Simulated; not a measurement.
# Al2O3 (R-3c):Mo_Al, thermodynamic levels from a 80-atom cell

Charge states of Mo_Al in Al2O3 (R-3c), set against the band edges. Model: a cell of 80 host atoms with 1 Al taken out and 1 Mo put in.

Calculated with an electronic-structure code; place-levels on PBEsol runs: charge-transition levels and formation energies with image-charge correction and potential alignment at the atomic sites; PAW set soft_1.

**Measured values to reproduce.**

For Al2O3, alpha (corundum) (high-purity reference sample), “Multi-petahertz electron interference in Cr:Al2O3 solid-state material” (2018, pmc:5906618) quotes earlier work: band gap (optical band gap of host from absorption) 8.7 eV [literature value quoted for a high-purity sample; optical absorption edge, temperature …].

## 1. The starting structure

The cell holds 80 atoms: 31 Al, 1 Mo and 48 O. Its edges and angles: a = 10.278 Å, b = 10.278 Å, c = 10.278 Å, α = 55.3°, β = 55.3°, γ = 55.3°. It derives from Al2O3 (space group R-3c). Nearest the centre at fractional (0.426, 0.426, 0.426): Mo2 at 0.00 Å, O49 at 1.86 Å, O20 at 1.86 Å, O26 at 1.86 Å, O47 at 1.97 Å, O25 at 1.97 Å, O18 at 1.97 Å, Al1 at 2.66 Å.

The host's dielectric constants go in as inputs: (3.29, 3.29, 3.26) for the electrons alone, (9.66, 9.66, 11.75) with the ions, from a response run on this crystal (DFPT, PBEsol) at that run's own cell.

The cell's shortest repeat is 9.5 Å.

## 2. The runs of each charge state

A transition level is the Fermi level at which two charge states cost the same, so each charge needs its own total energy, at its own relaxed structure.

Random displacements of about 0.05 Å break the site symmetry at the start, so that the relaxation can reach a distorted minimum if there is one. Forces are taken at one point at (¼, ¼, ¼). The cell holds 1 electron more than the neutral one, with a uniform background that keeps it neutral on the whole.

The sampling was tested on the host first: at the k-points planned (1x1x1 shifted 0.25 0.25 0.25) its energy lies 0.004 eV an atom from the dense-mesh value, under the bound of 0.02 eV set for this test; that bounds the host's error, not the defect's.

One state's input; the others differ in charge, spin, start and seed, and in occupations where the table says so.

File qm1.relax_smeared/input.yaml:

```yaml
crystal:
  lattice:
    - [4.77330533, 2.75586912, 8.67524507]
    - [-4.77330533, 2.75586912, 8.67524507]
    - [0.0, -5.51173823, 8.67524507]
  atoms:
    - { symbol: Al, position: [0.3239766, 0.3239766, 0.3239766] }
    - { symbol: Mo, position: [0.4260234, 0.4260234, 0.4260234] }
[... 8 atom lines left out ...]
    - { symbol: Al, position: [0.3239766, 0.3239766, 0.8239766] }
[... 4 atom lines left out ...]
    - { symbol: O, position: [0.47208415, 0.125, 0.77791585] }
[... 1 atom line left out ...]
    - { symbol: O, position: [0.375, 0.22208415, 0.52791585] }
[... 1 atom line left out ...]
    - { symbol: O, position: [0.27791585, 0.47208415, 0.625] }
    - { symbol: Al, position: [0.3239766, 0.8239766, 0.3239766] }
[... 3 atom lines left out ...]
    - { symbol: O, position: [0.22208415, 0.52791585, 0.375] }
    - { symbol: O, position: [0.47208415, 0.625, 0.27791585] }
[... 2 atom lines left out ...]
    - { symbol: O, position: [0.125, 0.77791585, 0.47208415] }
[... 3 atom lines left out ...]
    - { symbol: Al, position: [0.0739766, 0.5739766, 0.5739766] }
[... 4 atom lines left out ...]
    - { symbol: O, position: [0.375, 0.72208415, 0.52791585] }
[... 2 atom lines left out ...]
    - { symbol: Al, position: [0.8239766, 0.3239766, 0.3239766] }
[... 5 atom lines left out ...]
    - { symbol: O, position: [0.52791585, 0.375, 0.22208415] }
[... 1 atom line left out ...]
    - { symbol: O, position: [0.625, 0.27791585, 0.47208415] }
    - { symbol: O, position: [0.77791585, 0.47208415, 0.125] }
[... 2 atom lines left out ...]
    - { symbol: Al, position: [0.5739766, 0.0739766, 0.5739766] }
[... 3 atom lines left out ...]
    - { symbol: O, position: [0.52791585, 0.375, 0.72208415] }
[... 5 atom lines left out ...]
    - { symbol: Al, position: [0.5739766, 0.5739766, 0.0739766] }
[... 1 atom line left out ...]
    - { symbol: O, position: [0.72208415, 0.52791585, 0.375] }
[... 14 atom lines left out ...]
    - { symbol: O, position: [0.77791585, 0.97208415, 0.625] }
  host:
    repeats: [2, 2, 2]
    atoms:
      - { symbol: Al, position: [0.6479532, 0.6479532, 0.6479532] }
      - { symbol: Al, position: [0.8520468, 0.8520468, 0.8520468] }
      # ... 8 more atoms of the perfect host
total_charge: -1
basis:
  ecutwfc: 420
  xc_grid: 2
hamiltonian:
  xc: pbesol
  pseudopotentials: { kind: paw, paw: { folder: soft_1 }, xc_functional: pbe }
kpoints:
  mp_grid: { grid: [1, 1, 1], shift: [0.25, 0.25, 0.25] }
scf:
  occupations: { method: fermi_dirac, width: 0.01 }
  max_iter: 80
output:
  forces: true
  charged_corrections:
    epsilon: [3.29, 3.29, 3.26]
    static_epsilon: [9.66, 9.66, 11.75]
    defect_position: [0.426023, 0.426023, 0.426023]
relax:
  f_tol: 0.02
  max_steps: 80
  random_displacement: { amplitude: 0.05, seed: 1571 }
checkpoint:
  write: "../qm1.relax_smeared.run"
  compress: false
  write_wavefunctions: true
  write_every: 100000
```

Command:

```
dft run input.yaml --threads 4 --pin off --max-ram 15073MiB --backend cpu --events-out ev --progress --plain --runs-dir out
```

Defect states can disperse in a cell of this size, so the energy is taken again at a 2×2×2 shifted mesh, on the relaxed structure.

The run of this state that the levels use, under PBEsol:

File qm1.point/input.yaml:

```yaml
crystal:
  checkpoint: "../qm1.relax_smeared.run"
  host: checkpoint
total_charge: -1
basis:
  ecutwfc: 420
  xc_grid: 2
hamiltonian:
  xc: pbesol
  pseudopotentials: { kind: paw, paw: { folder: soft_1 }, xc_functional: pbe }
kpoints:
  mp_grid: { grid: [2, 2, 2], shift: [0.5, 0.5, 0.5] }
scf:
  occupations: { method: fermi_dirac, width: 0.01 }
  max_iter: 80
output:
  forces: true
  eigenvalues: true
  charged_corrections:
    epsilon: [3.29, 3.29, 3.26]
    static_epsilon: [9.66, 9.66, 11.75]
    defect_position: [0.426023, 0.426023, 0.426023]
  eigenstates: { localisation: true }
  populations: true
  band_densities: [{ bands: [v1, v1] }, { bands: [c1, c1] }]
  write_density: true
  write_potential: true
  volumetric_format: npy
checkpoint:
  read: "../qm1.relax_smeared.run"
  write: "../qm1.point.run"
  compress: false
  write_wavefunctions: false
  write_every: 100000
```

Relaxations under PBEsol at one point at (¼, ¼, ¼); times on 4 threads of Arm Neoverse V2, shared host:

```tsv
charge	moment (μB)	occupations	outcome	steps	largest displacement against the far atoms (Å)	time
−1	0	fixed	not converged	-	-	32 s
−1	0	fermi-dirac	converged	6	0.20	88 s
−1	4	fixed	converged	5	0.16	77 s
−1	2	fixed	converged	6	0.21	2 min
0	1	fixed	converged	5	0.16	2.7 min
0	3	fixed	converged	5	0.16	73 s
+1	0	fixed	not converged	-	-	33 s
+1	0	fermi-dirac	converged	5	0.10	68 s
+1	2	fixed	converged	9	0.10	2.4 min
+2	1	fixed	converged	11	0.13	3.4 min
```

Single points under PBEsol at a 2×2×2 shifted mesh; times on 4 threads of Arm Neoverse V2, shared host:

```tsv
charge	moment (μB)	occupations	outcome	time
−1	0	fermi-dirac	converged	88 s
−1	4	fermi-dirac	converged	2.6 min
−1	2	fermi-dirac	converged	2 min
0	1	fermi-dirac	converged	2 min
0	3	fermi-dirac	converged	2 min
+1	0	fermi-dirac	converged	75 s
+1	2	fermi-dirac	converged	1.9 min
+2	1	fermi-dirac	converged	2.4 min
```

Distances (Å) from Mo2 to the nearest atoms after relaxation with PBEsol:

```tsv
charge	moment (μB)	1.	2.	3.	4.	5.	6.
−1	0	O 2.08	O 2.08	O 2.08	O 2.12	O 2.12	O 2.12
−1	4	O 2.03	O 2.03	O 2.03	O 2.08	O 2.08	O 2.08
−1	2	O 2.09	O 2.09	O 2.09	O 2.11	O 2.11	O 2.11
0	1	O 2.02	O 2.02	O 2.02	O 2.08	O 2.08	O 2.08
0	3	O 2.03	O 2.03	O 2.03	O 2.08	O 2.08	O 2.08
+1	0	O 1.96	O 1.96	O 1.96	O 2.04	O 2.04	O 2.04
+1	2	O 1.95	O 1.96	O 1.96	O 2.04	O 2.04	O 2.04
+2	1	O 1.83	O 1.91	O 1.93	O 2.00	O 2.01	O 2.03
```

## 3. Placing the levels, PBEsol

A charged cell interacts with its images and the background, and its potential has another zero than the host's. place-levels removes the first by a point-charge model, screened by the static dielectric constant since the ions have relaxed around the charge, and the second by comparing potentials at atoms far from the defect.

The host is a run of the defect-free crystal in the same cutoffs, grids and k-points, so that basis and sampling errors cancel in part in the differences. The host is run in a cell of 10 atoms on a matching mesh. Its band edges are searched through the zone by a band path, so the gap is smaller than, or equal to, that on the mesh. Chemical potentials are energies per atom of Al (fcc) and Mo (bcc), run with the same functional and cutoff.

File levels.point.yaml:

```yaml
host:
  run: host.point.run
states: [qm1.point.run, qm1_M4.point.run, qm1_M2.point.run, q0_M1.point.run, q0_M3.point.run, qp1.point.run, qp1_M2.point.run, qp2_M1.point.run]
geometry_from:
  qm1.point.run: qm1.relax_smeared.run
  qm1_M4.point.run: qm1_M4.relax.run
  qm1_M2.point.run: qm1_M2.relax.run
  q0_M1.point.run: q0_M1.relax.run
  q0_M3.point.run: q0_M3.relax.run
  qp1.point.run: qp1.relax_smeared.run
  qp1_M2.point.run: qp1_M2.relax.run
  qp2_M1.point.run: qp2_M1.relax.run
  host.point.run: host.relax.run
chemical_potentials:
  Al:
    energy: -524.554572
    dataset: <sha256 of the dataset>
  Mo:
    energy: -4897.504667
    dataset: "<sha256 of the dataset>"
epsilon: [3.29, 3.29, 3.26]
static_epsilon: [9.66, 9.66, 11.75]
vertical:
  - { from: qm1.point.run, to: qm1.point_neutral.run }
  - { from: qm1_M4.point.run, to: qm1_M4.point_neutral.run }
  - { from: qm1_M2.point.run, to: qm1_M2.point_neutral.run }
  - { from: qp1.point.run, to: qp1.point_neutral.run }
  - { from: qp1_M2.point.run, to: qp1_M2.point_neutral.run }
  - { from: qp2_M1.point.run, to: qp2_M1.point_neutral.run }
```

Command:

```
dft place-levels levels.point.yaml -- --threads 4 --pin off --max-ram 15073MiB
```

Numbers of over 12 decimals in the logs are rounded to 6 here.

What it wrote:

```text
[... repeated set-up lines and file paths are left out, and long positions are rounded to six places ...]
(+2/+1) 1.658 eV above the valence edge, 4.381 eV under the conduction edge
(+1/0) 2.715 eV above the valence edge, 3.324 eV under the conduction edge
(0/-1) 5.448 eV above the valence edge, 0.590 eV under the conduction edge
formation energy of charge +2: +1.439 eV with the Fermi level at the valence edge
formation energy of charge +1: +3.096 eV with the Fermi level at the valence edge
formation energy of charge 0: +5.811 eV with the Fermi level at the valence edge
formation energy of charge -1: +11.259 eV with the Fermi level at the valence edge
vertical -1 to 0: no energy, since no alignment is typed
  the change from vertical[0].from (qm1.point.run) to vertical[0].to (qm1.point_neutral.run): by its potential at epsilon [3.29, 3.29, 3.26] it stands at 0.425 0.423 0.425, with an rms radius of about 1.5 Å (0.9 0.9 0.9 Å across the planes of the cell's [...]
vertical -1 to 0: no energy, since no alignment is typed
  the change from vertical[1].from (qm1_M4.point.run) to vertical[1].to (qm1_M4.point_neutral.run): by its potential at epsilon [3.29, 3.29, 3.26] it stands at 0.423 0.423 0.423, with an rms radius of about 4.4 Å (2.5 2.5 2.5 Å across the planes of the cell's [...]
vertical -1 to 0: no energy, since no alignment is typed
  the change from vertical[2].from (qm1_M2.point.run) to vertical[2].to (qm1_M2.point_neutral.run): by its potential at epsilon [3.29, 3.29, 3.26] it stands at 0.421 0.421 0.421, with an rms radius of about 1.5 Å (0.9 0.9 0.9 Å across the planes of the cell's [...]
vertical +1 to 0: no energy, since no alignment is typed
  the change from vertical[3].from (qp1.point.run) to vertical[3].to (qp1.point_neutral.run): by its potential at epsilon [3.29, 3.29, 3.26] it stands at 0.428 0.429 0.428, with an rms radius of about 1.7 Å (1.0 1.0 1.0 Å across the planes of the cell's [...]
vertical +1 to 0: no energy, since no alignment is typed
  the change from vertical[4].from (qp1_M2.point.run) to vertical[4].to (qp1_M2.point_neutral.run): by its potential at epsilon [3.29, 3.29, 3.26] it stands at 0.429 0.431 0.428, with an rms radius of about 1.6 Å (0.9 0.9 0.9 Å across the planes of the cell's [...]
vertical +2 to 0: no energy, since no alignment is typed
  the change from vertical[5].from (qp2_M1.point.run) to vertical[5].to (qp2_M1.point_neutral.run): by its potential at epsilon [3.29, 3.29, 3.26] it stands at 0.424 0.441 0.418, with an rms radius of about 1.8 Å (1.0 1.1 1.0 Å across the planes of the cell's [...]
  edges by pbesol, gap 6.038 eV; the host is sampled to repeats of 19.09 Å
  the defect's cells are sampled to repeats of 19.09 Å, like sampling
  charge +2: -48217.6853 eV with its correction of +1.522 eV, at epsilon [9.66, 9.66, 11.75], aligned at sites: +0.3036 eV, mean over 29 atomic sites at or beyond 4.77 Å from the defect at [0.4260, 0.4260, 0.4260], with +0.000000 for the charge's moments and [...]
  charge +1: -48208.5225 eV with its correction of +0.538 eV, at epsilon [9.66, 9.66, 11.75], aligned at sites: +0.3095 eV, mean over 29 atomic sites at or beyond 4.77 Å from the defect at [0.4260, 0.4260, 0.4260], with +0.000000 for the charge's moments and [...]
  charge 0: +0.000 eV for its dipole among its images, +0.000 omitted
  charge -1: -48185.3493 eV with its correction of -0.045 eV, at epsilon [9.66, 9.66, 11.75], aligned at sites: +0.2736 eV, mean over 29 atomic sites at or beyond 4.77 Å from the defect at [0.4260, 0.4260, 0.4260], with -0.000933 for the charge's moments and [...]
  charge +1: states[5] (qp1.point.run) stands 0.661 eV higher, with a moment of 0.00 μB against 2.00
  states[5] (qp1.point.run): levels filled in part (TS 0.034 eV): its energy is of no whole electron's
  charge 0: states[3] (q0_M1.point.run) stands 0.612 eV higher, with a moment of 1.00 μB against 3.00
  charge -1: states[0] (qm1.point.run) stands 0.658 eV higher, with a moment of 0.00 μB against 2.00
  states[0] (qm1.point.run): levels filled in part (TS 0.036 eV): its energy is of no whole electron's
  charge -1: states[1] (qm1_M4.point.run) stands 1.686 eV higher, with a moment of 4.00 μB against 2.00
  of states[7] (qp2_M1.point.run): it parts from the run that its charge is read beside by 2 carriers, of which the mean alone is read, by its potential at epsilon [3.29, 3.29, 3.26], taken for that of held ions (one typed too small widens it): that is [...]
  of states[2] (qm1_M2.point.run): the far atoms show a dipole or second moment of the defect's charge, for which the correction takes or leaves out 0.065 eV: further moments aren't read, and the relaxed atoms' own pattern can pass for one, so compare a [...]
  of states[1] (qm1_M4.point.run): it parts from the run at its places by a charge that spreads by about 2.5 Å along one vector (1.4 Å or more is wide), by its potential at epsilon [3.29, 3.29, 3.26], taken for that of held ions (one typed too small widens [...]
  vertical[0].from (qm1.point.run): levels filled in part (TS 0.036 eV): its energy is of no whole electron's
  of vertical[0].to (qm1.point_neutral.run): stability_check_not_made
  of vertical[1].from (qm1_M4.point.run): its moments are held at its close (magnetization.spin_locking), by a field of 0.884 eV a Bohr magneton, and its energy and levels are of the state that this holds: a run that lets them go can end lower; [...]
  of vertical[2].to (qm1_M2.point_neutral.run): stability_check_not_made
  vertical[3].from (qp1.point.run): levels filled in part (TS 0.034 eV): its energy is of no whole electron's
  of vertical[4].to (qp1_M2.point_neutral.run): stability_check_not_made
  of vertical[5].from (qp2_M1.point.run): it parts from the run that its charge is read beside by 2 carriers, of which the mean alone is read, by its potential at epsilon [3.29, 3.29, 3.26], taken for that of held ions (one typed too small widens it): that is [...]
```

It took 0.91 s on 4 threads of Arm Neoverse V2, shared host.

Levels between the charges placed, in eV above the valence top:

```tsv
	gap (eV)	(+2/+1)	(+1/0)	(0/−1)
PBEsol	6.04	1.66	2.71	5.45
```

Corrections by state:

```tsv
charge	moment (μB)	image terms and alignment (eV)	band filling (eV)	ε used	over the lowest of its charge, as the program ranks them, band filling apart (eV)
+2	1.0	1.522	-	principal values (9.66, 9.66, 11.75)	0.000
+1	2.0	0.538	-	principal values (9.66, 9.66, 11.75)	0.000
0	3.0	0.000	-	-	0.000
−1	2.0	-0.045	-	principal values (9.66, 9.66, 11.75)	0.000
+1	0.0	0.535	-	principal values (9.66, 9.66, 11.75)	0.661
0	1.0	0.000	-	-	0.612
−1	0.0	-0.050	-	principal values (9.66, 9.66, 11.75)	0.658
−1	4.0	-0.120	-	principal values (9.66, 9.66, 11.75)	1.686
```

The charged structures listed were also run neutral, and place-levels reads from each pair, by the potential or the spins, how wide the charge is by which they differ; that can be the carrier of either run.

```tsv
charge	rms radius (Å)	spread where it is widest against the cell (Å)	wide from (Å)	reading
+2	1.8	1.09	1.36	narrow
+1	1.6	0.93	1.36	narrow
−1	1.5	0.85	1.36	narrow
```

The neutral runs of these pairs need not share the spin of the lowest neutral state, and very wide values only mean spread over the cell.

From the program's caveats on the states, each cut to its opening words:

- charge +2 (1 μB): it parts from the run that its charge is read beside by 2 carriers, of which the mean alone is read, by its potential at epsilon [3.29, 3.29, 3.26], taken for [...]
- charge −1 (2 μB): the far atoms show a dipole or second moment of the defect's charge, for which the correction takes or leaves out 0.065 eV: further moments aren't read, and [...]
- charge −1 (4 μB): it parts from the run at its places by a charge that spreads by about 2.5 Å along one vector (1.4 Å or more is wide), by its potential at epsilon [3.29, 3.29, [...]
- charge −1 (4 μB): the host's ions (past the first shell or, of a walk that freed a part, those that it held) aren't shown at rest: they stand up to 0.050 Å off their sites, 0.95 [...]
- charge −1 (4 μB): its moments are held at its close (magnetization.spin_locking), by a field of 0.884 eV a Bohr magneton, and its energy and levels are of the state that this [...]

Chemical potentials of the elements' reference phases, run alike. Formation energy by charge state (elemental references; gap 6.04 eV):

```tsv
charge	at valence top (eV)	at conduction bottom (eV)	correction included (eV)
+2	1.44	13.52	1.52
+1	3.10	9.13	0.54
0	5.81	5.81	0.00
−1	11.26	5.22	-0.04
```

Fermi level (eV), lowest formation energy (eV) and a bar from the least value:
```
     0.00       1.44 
     0.55       2.54 ########
     1.10       3.63 ###############
     1.65       4.73 #######################
     2.19       5.29 ##########################
     2.74       5.81 ##############################
     3.30       5.81 ##############################
     3.84       5.81 ##############################
     4.39       5.81 ##############################
     4.94       5.81 ##############################
     5.49       5.77 ##############################
     6.04       5.22 ##########################
```

## 4. Results

```json
{"gap of the host": "6.04 eV (PBEsol)", "level (plus 2/plus 1)": "1.66 eV above the valence top", "level (plus 1/0)": "2.71 eV above the valence top", "level (0/minus 1)": "5.45 eV above the valence top", "lowest of the charges placed, just above the valence top (0.02 eV)": "+2", "lowest of the charges placed, just below the conduction bottom (0.02 eV)": "−1", "lowest formation energy at mid-gap of the charges run, elemental references": "5.81 eV"}
```

What this shows: Of the charges placed (−1, 0, +1 and +2), the lowest changes at 1.66 eV (+2/+1), 2.71 eV (+1/0) and 5.45 eV (0/−1) above the valence top, in a gap of 6.04 eV. Charges above +2 and below −1 were not placed, so these runs say nothing of levels that involve them. States placed: +2 at 1 μB; +1 at 2 μB and 0 μB; 0 at 3 μB and 1 μB; −1 at 2 μB, 0 μB and 4 μB. Other spin states or structures, where not listed, weren't placed. Corrections reach 1.5 eV, so the cell is small for these charges and their levels are rough. Mo is taken at its element; compounds, which aren't counted here, bound the chemical potentials and would shift these formation energies. What this leaves open: PBEsol makes the gap too small and tends to spread out bound carriers; where a gas molecule sets a chemical potential or the host's formation energy, its binding is uncorrected; force components of up to 0.49 eV/Å remain in a run at the final settings.

Calculation against experiment:

| quantity | measured | PBEsol |
| --- | --- | --- |
| band gap (least gap of the host; the measured gap is an optical one, which needn't be the least gap) (eV) | 8.7 | 6.04 (-2.66 eV) |

Measured values from pmc:5906618 (2018).

Verdict: The band gap is off by -2.66 eV: a clear miss. Local and semilocal functionals usually give gaps below the measured ones. An optical gap can lie under the band gap by the exciton's binding. Zero-point and thermal motion shift the measured gap.

[Logs are printed without paths, hosts, clocks, repeated set-up lines and the standing remarks that a program may print on its own settings, such as how far it seeks lower states.]

[Hosts, paths, dates, database ids (printed as entryN), source tags and the programs' standing remarks are cut or masked in the printed files.]

[Where a table of states has a column of steps, it counts the stored structures, which are thinned; the runs took as many ionic steps or more.]

[A defect's name tells the site on which it was built; relaxed atoms can leave that site.]

[For some hosts the program warned that the k-mesh of the response run may be too coarse for force constants and the static dielectric constant; such warnings are not shown here.]
